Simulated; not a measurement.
## NaFeO2: which magnetic order is lowest

Wanted: the moments of NaFeO2 and the energy of each order that was tried.

Main program and level: unnamed code; PBE with U = 4.5 eV on Fe d; plane-wave spin-polarised DFT, collinear, PAW, self-consistent single point; PAW set soft_1.

### 1. The structure

It takes space group R-3m (No. 166, trigonal). The conventional cell has a = 3.018 Å, b = 3.018 Å, c = 16.011 Å, α = 90.00°, β = 90.00°, γ = 120.00°. Nearest to Na lie 6 O at 2.35 Å. Fe has 6 O at 2.06 Å nearest. O has 3 Fe at 2.06 Å and 3 Na at 2.35 Å nearest. Farther neighbours and most contacts between anions are not listed.

### 2. Start 1: ferro +

The density is converged from the given moments; the state reached depends on that start.

All moments start parallel, the simplest order.

File input.yaml:

```yaml
crystal:
  lattice:
    - [1.5090029946, 0.8712232851, 5.337054717]
    - [-1.5090029946, 0.8712232851, 5.337054717]
    - [0.0, -1.7424465702, 5.337054717]
  atoms:
    - { symbol: Na, position: [0.0, 0.0, 0.0] }
    - { symbol: Fe, position: [0.5, 0.5, 0.5], spin: 4.0 }
    - { symbol: O, position: [0.76513884, 0.76513884, 0.76513884] }
    - { symbol: O, position: [0.23486116, 0.23486116, 0.23486116] }
magnetization:
  spin_polarized: true
kpoints:
  mp_grid: { grid: [10, 10, 10] }
hamiltonian:
  xc: pbe
  hubbard:
    sites: [{ species: Fe, l: d, u_eff: 4.5 }]
    projectors: ortho-atomic
  pseudopotentials: { kind: paw, paw: { folder: soft_1 } }
scf:
  occupations: { method: fermi_dirac, width: 0.05 }
checkpoint:
  write: ground.run
  compress: false
  write_wavefunctions: false
  write_every: 100000
```

The run is started by

```bash
$ dft run input.yaml --threads 4 --pin off --max-ram 8192MiB --backend cpu --events-out ev --progress --plain --runs-dir out
```

Numbers of over 12 decimals in the logs are rounded to 6 here.

Output:

```text
basis.fft_grid_basis auto: the FFT boxes are laid along the combinations [[1, 0, -1], [0, 1, -1], [0, 0, 1]] of the cell's own vectors, 3.018, 3.018 and 5.614 Å long. The dense box has 24×24×40 points. Along the cell's own vectors, as sized, it would have 40×40×40, 2.78 times as many. Of the 12 symmetry operations that the crystal satisfies within crystal.symmetry.tolerance (time reversal apart; of a slab, those that [...]
Engine: dft, x86_64-unknown-linux-gnu
Pseudopotentials: kind: paw
Pseudopotential: Na, paw, valence charge 9, recommended cutoff 420 eV (normal), soft_1/Na.paw
Pseudopotential: Fe, paw, valence charge 16, recommended cutoff 420 eV (normal), soft_1/Fe.paw
Pseudopotential: O, paw, valence charge 6, recommended cutoff 420 eV (normal), soft_1/O.paw
Functional definition: PBE
  parameter kappa = 0.804
  parameter beta = 0.066725
  exchange = pbe_x(kappa = kappa, mu = beta*pi^2/3)
  correlation = pbe_c(beta = beta)
Crystal: 4 atoms, lattice volume = 42.099 Å³
Basis set: ecut = 420 eV, 809 PW (Γ), FFT grids on a1−a3, a2−a3, a3
Bands: 25, of which v1, the nominal top of the filled ones, is band 19 counted from 1 (18 counted from 0)
Symmetry: 12 space group operations
Space group: R-3m (ITA 166), of the structure as read, at distance tolerance 3.5e-5 Å
Magnetic group: BNS 166.97 (UNI 1327), of the structure as read, at distance tolerance 3.5e-5 Å
k-points: 116 of 1000
Non-local potential: Na, projectors of the file, l = 0: 3, l = 1: 2, l = 2: 1
Non-local potential: Fe, projectors of the file, l = 0: 3, l = 1: 2, l = 2: 3, l = 3: 1
Non-local potential: O, projectors of the file, l = 0: 2, l = 1: 2, l = 2: 1
PAW form: soft (Blöchl's): semilocal exchange-correlation on the pseudo side does not see the compensation charge
PAW one-centre angular grid: Na, 110 points (default); XC on 64 Gauss nodes
PAW one-centre angular grid: Fe, 590 points (default); XC on 64 Gauss nodes
PAW one-centre angular grid: O, 110 points (default); XC on 64 Gauss nodes
Initial density: superposition of atomic densities (chi_scale 0.1, normalization cell, long waves kept (reshape's long-wave potential 0.10 eV rms))
Starting moments: Σ|m| = 4 μB on 1 of 4 sites
Initial wavefunctions: pseudopotential atomic-orbital guess
Functional: x = pbe(κ = 0.804, μ = 0.219515), c = pbe(β = 0.066725)
SCF iter   1: F=—  HF=-7100.580926 eV  |F-HF|=—  |Δ(HF+E_count)|=         —  Δρ=6.21e-2 (↑6.21e-2 ↓5.53e-2)  dr2=2.18e0  dr2_m=6.78e-1  M=4.975 μB ∫|m|=4.975 μB  β_m=1.00  ethr=3.10e-3  ⟨swp⟩=5.2  Hψ=22500  notcnv=0
preconditioner: auto → Kerker (q_TF=auto, 2.670 Å⁻¹)  [metal: Δε(μ)=0.051 eV  Ē_g=17.307 eV  σ=0.050 eV  W_gap=0.25  n_scr=16 (ndim 8)  ℏωp=29.7 eV  f_vac=0.000  D(μ)=0.43/eV (n_scr^D=2)]
spin=Collinear: Kerker preconditioning applied to the charge; magnetization (m = ρ↑ − ρ↓) channel mixes plain (no charge-response kernel on spin).
SCF iter   2: F=—  HF=-7100.417622 eV  |F-HF|=—  |Δ(HF+E_count)|=   1.63e-1  Δρ=2.72e-2 (↑2.69e-2 ↓2.72e-2)  dr2=1.39e0  dr2_m=3.63e-2  M=5.000 μB ∫|m|=5.000 μB  β_m=1.00  ethr=3.10e-3  ⟨swp⟩=2.8  Hψ=12120  notcnv=0  defer=164
preconditioner: auto → none  [insulator: Δε(μ)=0.999 eV  Ē_g=17.333 eV  σ=0.050 eV  W_gap=1.00  n_scr=16 (ndim 8)  ℏωp=29.7 eV  f_vac=0.000  D(μ)=0.00/eV (n_scr^D=0)  ε∞_Penn≈3.9]
SCF iter   3: F=—  HF=-7100.276142 eV  |F-HF|=—  |Δ(HF+E_count)|=   1.41e-1  Δρ=2.11e-2 (↑1.35e-2 ↓2.11e-2)  dr2=3.05e-1  dr2_m=1.83e-2  M=5.000 μB ∫|m|=5.000 μB  β_m=0.30  ethr=3.10e-3  ⟨swp⟩=2.9  Hψ=11158  notcnv=0  defer=164
SCF iter   4: F=—  HF=-7100.415696 eV  |F-HF|=—  |Δ(HF+E_count)|=   1.40e-1  Δρ=7.74e-3 (↑6.19e-3 ↓7.74e-3)  dr2=3.11e-2  dr2_m=4.43e-3  M=5.000 μB ∫|m|=5.000 μB  β_m=0.30  ethr=8.25e-4  ⟨swp⟩=2.3  Hψ=11695  notcnv=0  defer=164
SCF iter   5: F=—  HF=-7100.501558 eV  |F-HF|=—  |Δ(HF+E_count)|=   8.59e-2  Δρ=3.49e-3 (↑3.49e-3 ↓2.58e-3)  dr2=8.41e-3  dr2_m=1.05e-3  M=5.000 μB ∫|m|=5.000 μB  β_m=1.00  ethr=8.41e-5  ⟨swp⟩=2.0  Hψ=11050  notcnv=0  defer=172
SCF iter   6: F=—  HF=-7100.541216 eV  |F-HF|=—  |Δ(HF+E_count)|=   3.97e-2  Δρ=1.30e-3 (↑1.30e-3 ↓7.54e-4)  dr2=6.70e-4  dr2_m=2.02e-4  M=5.000 μB ∫|m|=5.001 μB  β_m=0.30  ethr=2.27e-5  ⟨swp⟩=2.1  Hψ=10454  notcnv=0  defer=179
SCF iter   7: F=—  HF=-7100.561121 eV  |F-HF|=—  |Δ(HF+E_count)|=   1.99e-2  Δρ=1.25e-3 (↑5.79e-4 ↓1.25e-3)  dr2=1.95e-4  dr2_m=3.13e-4  M=5.000 μB ∫|m|=5.001 μB  β_m=0.30  ethr=1.81e-6  ⟨swp⟩=2.0  Hψ=10173  notcnv=0  defer=179
SCF iter   8: F=—  HF=-7100.571229 eV  |F-HF|=—  |Δ(HF+E_count)|=   1.01e-2  Δρ=8.21e-4 (↑5.71e-4 ↓8.21e-4)  dr2=2.56e-5  dr2_m=1.82e-4  M=5.000 μB ∫|m|=5.001 μB  β_m=0.30  ethr=5.28e-7  ⟨swp⟩=2.0  Hψ=10090  notcnv=0  defer=179
SCF iter   9: F=—  HF=-7100.576409 eV  |F-HF|=—  |Δ(HF+E_count)|=   5.18e-3  Δρ=5.89e-4 (↑5.44e-4 ↓5.89e-4)  dr2=4.98e-6  dr2_m=1.20e-4  M=5.000 μB ∫|m|=5.001 μB  β_m=0.30  ethr=6.92e-8  ⟨swp⟩=2.0  Hψ=10061  notcnv=0  defer=179
Mixer restart at iter 9: flushing history
spin-set hold released at iteration 9 (site moments contracting): the magnetisation degrees of freedom join the quasi-Newton model from the next iteration; the mixer history was flushed
SCF iter  10: F=—  HF=-7100.579089 eV  |F-HF|=—  |Δ(HF+E_count)|=   2.68e-3  Δρ=6.23e-4 (↑4.21e-4 ↓6.23e-4)  dr2=1.94e-5  dr2_m=1.01e-4  M=5.000 μB ∫|m|=5.001 μB  β_m=0.65  ethr=1.35e-8  ⟨swp⟩=2.0  Hψ=9942  notcnv=0  defer=179
SCF iter  11: F=—  HF=-7100.582218 eV  |F-HF|=—  |Δ(HF+E_count)|=   3.13e-3  Δρ=8.60e-4 (↑5.47e-4 ↓8.60e-4)  dr2=8.03e-4  dr2_m=1.48e-5  M=5.000 μB ∫|m|=5.001 μB  β_m=0.48  ethr=1.35e-8  ⟨swp⟩=3.0  Hψ=13560  notcnv=0  defer=179
SCF iter  12: F=—  HF=-7100.582065 eV  |F-HF|=—  |Δ(HF+E_count)|=   1.53e-4  Δρ=3.77e-4 (↑7.26e-5 ↓3.77e-4)  dr2=4.25e-5  dr2_m=1.73e-5  M=5.000 μB ∫|m|=5.001 μB  β_m=0.65  ethr=1.35e-8  ⟨swp⟩=3.0  Hψ=11729  notcnv=0  defer=179
SCF iter  13: F=—  HF=-7100.582083 eV  |F-HF|=—  |Δ(HF+E_count)|=   1.74e-5  Δρ=1.82e-4 (↑5.09e-5 ↓1.82e-4)  dr2=1.35e-5  dr2_m=3.78e-6  M=5.000 μB ∫|m|=5.001 μB  β_m=0.83  ethr=1.35e-8  ⟨swp⟩=2.1  Hψ=8854  notcnv=0  defer=179
SCF iter  14: F=—  HF=-7100.582085 eV  |F-HF|=—  |Δ(HF+E_count)|=   1.65e-6  Δρ=5.97e-5 (↑5.07e-5 ↓5.97e-5)  dr2=3.38e-6  dr2_m=1.23e-7  M=5.000 μB ∫|m|=5.001 μB  β_m=0.62  ethr=1.35e-8  ⟨swp⟩=2.0  Hψ=9881  notcnv=0  defer=179
iter 15 met the thresholds in force, and the SCF goes on: an eigenvalue changes by 0.68 meV, over its tolerance of 0.50 meV (output.eigenvalues, Limitations)
SCF iter  15: F=-7100.582084 eV  HF=-7100.582084 eV  |F-HF|=7.77e-9  |Δ(HF+E_count)|=   9.89e-7  Δρ=9.25e-6 (↑4.68e-6 ↓9.25e-6)  dr2=1.96e-8  dr2_m=1.66e-8  M=5.000 μB ∫|m|=5.001 μB  β_m=0.81  ethr=2.70e-10  ⟨swp⟩=2.0  Hψ=15887  notcnv=0
SCF iter  16: F=-7100.582084 eV  HF=-7100.582084 eV  |F-HF|=2.79e-9  |Δ(HF+E_count)|=   4.12e-9  Δρ=1.37e-6 (↑1.03e-6 ↓1.37e-6)  dr2=2.93e-9  dr2_m=5.62e-11  M=5.000 μB ∫|m|=5.001 μB  ethr=5.28e-11  ⟨swp⟩=1.0  Hψ=13737  notcnv=0
SCF 1 converged in 16 iterations: F = -7100.582084 eV  dr2 = 2.93e-9
  greatest PAW one-centre occupation: 1.001 electrons in one spin orbital (limit 2), on the Fe atom at site 1 (counted from 0), in its partial waves of l = 1
SCF converged after 16 iterations
an eigenvalue changed by more than its tolerance at an iteration that met the thresholds in force, so the SCF went on 1 time: the last check found none over its tolerance
Magnetization: 5.0000 μB (21.0000 up, 16.0000 down)
Absolute magnetization: 5.0007 μB (∫|ρ↑−ρ↓|, with the PAW one-centre terms)
Spin contamination: 0.0034 ħ² per cell (⟨S²⟩ above its minimum at these occupations)
Per-site moments (μB) at R_I (Å): [(0.00841157, 0.969327), (3.953545, 0.848217), (0.316890, 0.848217), (0.316890, 0.848217)]
Free energy (F): -7100.582084 eV
Harris-Foulkes:  -7100.582084 eV  (|F-HF|=2.79e-9)
Internal energy: -7100.582084 eV  (E = F + TS)
E sigma→0 (E₀):  -7100.582084 eV
Entropy (-TS):   -0.000000 eV (-0.000 meV/atom)
Fermi energy:    9.753985 eV
--- Per-component energies (eV) ---
  E_band       = -539.624427
  E_kinetic    = 769.951863
  E_local      = -4679.759040  (includes V_loc(G=0)·N_el)
  E_nonlocal   = 673.162341
  E_hartree    = 1789.841391
  E_xc         = -289.901336
  E_vxc        = -371.080379  (∫ρ·V_xc dr)
  E_hubbard    = 1.488277  (on-site DFT+U / exact-exchange correction)
  E_vhub       = -10.196493  (the Hubbard potential's part of the band-sum identity)
  E_paw        = -1996.867537  (= ΣΔE_a)
  E_vpaw       = -501.385397  (= ΣTr[D̂ρ^β])
  E_aug_tail   = 0.000429  (compensation charges beyond the density's cutoff)
  E_ewald      = -3368.498473
  E_smearing   = -0.000000  (= −TS)
  E_closure    = 0.000000  (closes the sum)
  Σ components = -7100.582084   (vs F -7100.582084, Δ=0.00e0)
Occupation matrices written to <dir>
```

Wall time 3.3 s (4 threads of Intel Xeon Platinum 8559C (Emerald Rapids), shared host); peak memory 0.54 GiB; 12 s of CPU time.

Site moment by atom:

```
atom  site moment (μB)
 Na1              0.01
 Fe2              3.95
  O3              0.32
  O4              0.32
```

The run ends ferromagnetic, with moments up to 3.95 μB.

### 3. Start 2: antiferro q=(1/2,1/2,1/2) +−

Wavevectors q are in fractions of the reciprocal vectors of the first cell as typed.

Now an order with opposed moments, at the same cutoff and smearing.

To compare like with like, the orbital state of the lowest run so far is carried over.

The cell is doubled to 8 atoms to hold this order.

File input.yaml:

```yaml
crystal:
  lattice:
    - [3.0180059892, 1.7424465702, 10.674109434]
    - [0.0, 1.7424465702, 10.674109434]
    - [1.5090029946, -0.8712232851, 10.674109434]
  atoms:
    - { symbol: Na, position: [0.0, 0.0, 0.0] }
    - { symbol: Na, position: [0.5, 0.0, 0.0] }
    - { symbol: Fe, position: [0.75, 0.5, 0.5], spin: 4.0 }
    - { symbol: Fe, position: [0.25, 0.5, 0.5], spin: -4.0 }
    - { symbol: O, position: [0.61743058, 0.76513884, 0.76513884] }
    - { symbol: O, position: [0.11743058, 0.76513884, 0.76513884] }
    - { symbol: O, position: [0.88256942, 0.23486116, 0.23486116] }
    - { symbol: O, position: [0.38256942, 0.23486116, 0.23486116] }
magnetization:
  spin_polarized: true
kpoints:
  mp_grid: { grid: [5, 10, 10] }
hamiltonian:
  xc: pbe
  hubbard:
    occupation_matrices:
      a1_more:
        matrix:
          - [0.998, 0.0, 0.0, 0.0, 0.0]
          - [0.0, 0.9967, 0.0, 0.0, 0.0009]
          - [0.0, 0.0, 0.9967, 0.0009, 0.0]
          - [0.0, 0.0, 0.0009, 0.9973, 0.0]
          - [0.0, 0.0009, 0.0, 0.0, 0.9973]
      a1_less:
        matrix:
          - [0.077, 0.0, 0.0, 0.0, 0.0]
          - [0.0, 0.2255, 0.0, 0.0, -0.1136]
          - [0.0, 0.0, 0.2255, -0.1136, 0.0]
          - [0.0, 0.0, -0.1136, 0.1692, 0.0]
          - [0.0, -0.1136, 0.0, 0.0, 0.1692]
    sites:
      - { site: 2, l: d, u_eff: 4.5, starting_ns: [{ spin: up, occupation_matrix: a1_more }, { spin: down, occupation_matrix: a1_less }] }
      - { site: 3, l: d, u_eff: 4.5, starting_ns: [{ spin: up, occupation_matrix: a1_less }, { spin: down, occupation_matrix: a1_more }] }
    projectors: ortho-atomic
  pseudopotentials: { kind: paw, paw: { folder: soft_1 } }
scf:
  occupations: { method: fermi_dirac, width: 0.05 }
  lower_state_search: "off"
checkpoint:
  write: ground.run
  compress: false
  write_wavefunctions: false
  write_every: 100000
```

Output:

```text
[...]
Crystal: 8 atoms, lattice volume = 84.198 Å³
Basis set: ecut = 420 eV, 1595 PW (Γ)
Bands: 50, of which v1, the nominal top of the filled ones, is band 37 counted from 1 (36 counted from 0)
Symmetry: 12 space group operations
[...]
k-points: 58 of 500
[...]
Starting moments: Σ|m| = 8 μB on 2 of 8 sites
Starting magnetic order: antiferromagnet; a translation exchanges its spin sublattices: spin-degenerate at every k-point
[...]
SCF iter   1: F=—  HF=-14201.437566 eV  |F-HF|=—  |Δ(HF+E_count)|=         —  Δρ=5.94e-2 (↑5.94e-2 ↓5.94e-2)  dr2=4.50e0  dr2_m=1.33e0  M=0.000 μB ∫|m|=9.919 μB  β_m=1.00  ethr=3.10e-3  ⟨swp⟩=5.8  Hψ=10183  notcnv=0  defer=11
[...]
spin=Collinear: Resta preconditioning applied to the charge; magnetization (m = ρ↑ − ρ↓) channel mixes plain (no charge-response kernel on spin).
SCF iter   2: F=—  HF=-14200.803012 eV  |F-HF|=—  |Δ(HF+E_count)|=   6.35e-1  Δρ=2.57e-2 (↑2.57e-2 ↓2.57e-2)  dr2=2.25e0  dr2_m=6.94e-2  M=0.000 μB ∫|m|=9.954 μB  β_m=1.00  ethr=3.10e-3  ⟨swp⟩=2.5  Hψ=5551  notcnv=0  defer=248
[...]
SCF iter  14: F=-14201.168613 eV  HF=-14201.168613 eV  |F-HF|=7.46e-8  |Δ(HF+E_count)|=   4.39e-7  Δρ=6.91e-6 (↑6.91e-6 ↓6.91e-6)  dr2=7.74e-8  dr2_m=2.85e-9  M=0.000 μB ∫|m|=9.973 μB  ethr=1.35e-10  ⟨swp⟩=2.0  Hψ=8892  notcnv=0
SCF 1 converged in 14 iterations: F = -14201.168613 eV  dr2 = 7.74e-8
[...]
SCF converged after 14 iterations
Magnetization: 0.0000 μB (37.0000 up, 37.0000 down)
Absolute magnetization: 9.9739 μB (∫|ρ↑−ρ↓|, with the PAW one-centre terms)
[...]
Per-site moments (μB) at R_I (Å): [(-1.3566482206720346e-17, 0.969327), (-4.057261455182135e-18, 0.969327), (3.952545, 0.848217), (-3.952545, 0.848217), (-0.313826, 0.848217), (0.313826, 0.848217), (-0.313826, 0.848217), (0.313826, 0.848217)]
Free energy (F): -14201.168613 eV
[...]
Internal energy: -14201.168613 eV  (E = F + TS)
E sigma→0 (E₀):  -14201.168613 eV
Entropy (-TS):   -0.000000 eV (-0.000 meV/atom)
Fermi energy:    9.756752 eV
[...]
--- Specified on-site occupations, and those of the state reported ---
  electrons in the specified blocks: 11.7048 specified, 11.7105 found
  site 2 (l=d) ↑: largest change of an orbital's occupation 0.0008; electrons 4.9860 specified, 4.9882 found; spectral distance 0.0014
  site 3 (l=d) ↓: largest change of an orbital's occupation 0.0008; electrons 4.9860 specified, 4.9882 found; spectral distance 0.0014
[...]
Occupation matrices written to <dir>
```

It took 3.9 s on 4 threads; peak memory 1 GiB; 15 s of CPU time.

Site moment by atom:

```
atom  site moment (μB)
 Na1              0.00
 Na2              0.00
 Fe3              3.95
 Fe4             -3.95
  O5             -0.31
  O6              0.31
  O7             -0.31
  O8              0.31
```

The run ends antiferromagnetic, with moments up to 3.95 μB, 0.556 meV an atom below the first run in free energy.

### 4. Order 3, typed as antiferro q=(0,1/2,1/2) +−

A self-consistent run from these starting moments shows which magnetic state they lead to.

To compare like with like, the orbital state of the lowest run so far is carried over.

This order needs a doubled cell of 8 atoms.

This run holds the same structure in another cell (a 11.229 → 5.614 Å, b 10.815 → 11.229 Å, α 16.0 → 15.6°, β 15.6 → 27.4°, γ 15.6 → 31.2°).

File input.yaml:

```yaml
crystal:
  lattice:
    - [1.5090029946, 0.8712232851, 5.337054717]
    - [-3.0180059892, 1.7424465702, 10.674109434]
    - [-1.5090029946, -0.8712232851, 10.674109434]
  atoms:
    - { symbol: Na, position: [0.0, 0.0, 0.0] }
    - { symbol: Na, position: [0.0, 0.5, 0.0] }
    - { symbol: Fe, position: [0.5, 0.0, 0.5], spin: 4.0 }
    - { symbol: Fe, position: [0.5, 0.5, 0.5], spin: -4.0 }
    - { symbol: O, position: [0.76513884, 0.0, 0.76513884] }
    - { symbol: O, position: [0.76513884, 0.5, 0.76513884] }
    - { symbol: O, position: [0.23486116, 0.0, 0.23486116] }
    - { symbol: O, position: [0.23486116, 0.5, 0.23486116] }
magnetization:
  spin_polarized: true
kpoints:
  mp_grid: { grid: [10, 5, 10] }
hamiltonian:
  xc: pbe
  hubbard:
    occupation_matrices:
      a1_more:
        matrix:
          - [0.998, 0.0, 0.0, 0.0, 0.0]
          - [0.0, 0.9966, 0.0, 0.0, 0.001]
          - [0.0, 0.0, 0.9966, 0.001, 0.0]
          - [0.0, 0.0, 0.001, 0.9973, 0.0]
          - [0.0, 0.001, 0.0, 0.0, 0.9973]
      a1_less:
        matrix:
          - [0.0771, 0.0, 0.0, 0.0, 0.0]
          - [0.0, 0.2255, 0.0, 0.0, -0.1138]
          - [0.0, 0.0, 0.2255, -0.1138, 0.0]
          - [0.0, 0.0, -0.1138, 0.1695, 0.0]
          - [0.0, -0.1138, 0.0, 0.0, 0.1695]
    sites:
      - { site: 2, l: d, u_eff: 4.5, starting_ns: [{ spin: up, occupation_matrix: a1_more }, { spin: down, occupation_matrix: a1_less }] }
      - { site: 3, l: d, u_eff: 4.5, starting_ns: [{ spin: up, occupation_matrix: a1_less }, { spin: down, occupation_matrix: a1_more }] }
    projectors: ortho-atomic
  pseudopotentials: { kind: paw, paw: { folder: soft_1 } }
scf:
  occupations: { method: fermi_dirac, width: 0.05 }
  lower_state_search: "off"
checkpoint:
  write: ground.run
  compress: false
  write_wavefunctions: false
  write_every: 100000
```

Output:

```text
[...]
Crystal: 8 atoms, lattice volume = 84.198 Å³
Basis set: ecut = 420 eV, 1643 PW (Γ), FFT grids on a1, a2−a3, −2a1+a3
Bands: 50, of which v1, the nominal top of the filled ones, is band 37 counted from 1 (36 counted from 0)
Symmetry: 4 space group operations
[...]
k-points: 156 of 500
[...]
Starting moments: Σ|m| = 8 μB on 2 of 8 sites
[...]
Free energy (F): -14201.187245 eV
[...]
Internal energy: -14201.187245 eV  (E = F + TS)
E sigma→0 (E₀):  -14201.187245 eV
Fermi energy:    9.811753 eV
[...]
--- Specified on-site occupations, and those of the state reported ---
  electrons in the specified blocks: 11.7058 specified, 11.7167 found
[...]
Occupation matrices written to <dir>
[key lines of the parts left out:]
SCF converged after 16 iterations
Magnetization: 0.0000 μB (37.0000 up, 37.0000 down)
```

Run time: 7.8 s. Hardware: 4 threads; peak memory 1.2 GiB.

Site moment by atom:

```
atom  site moment (μB)
 Na1              0.01
 Na2             -0.01
 Fe3              3.94
 Fe4             -3.94
  O5             -0.10
  O6              0.10
  O7             -0.10
  O8              0.10
```

The run ends antiferromagnetic, with moments up to 3.94 μB, 2.88 meV an atom below the first run in free energy.

[end of part 1 of 2]

[Logs and program files are shortened in this print: banners, set-up blocks, solver, clock and traceback lines can be left out without a mark of their own.]

[Logs are printed without paths, hosts, clocks, repeated set-up lines and the standing remarks that a program may print on its own settings, such as how far it seeks lower states.]

[Hosts, paths, dates, database ids (printed as entryN), source tags and the programs' standing remarks are cut or masked in the printed files.]

[Where a cell is said to come from a database of computed structures, the database is the Materials Project.]
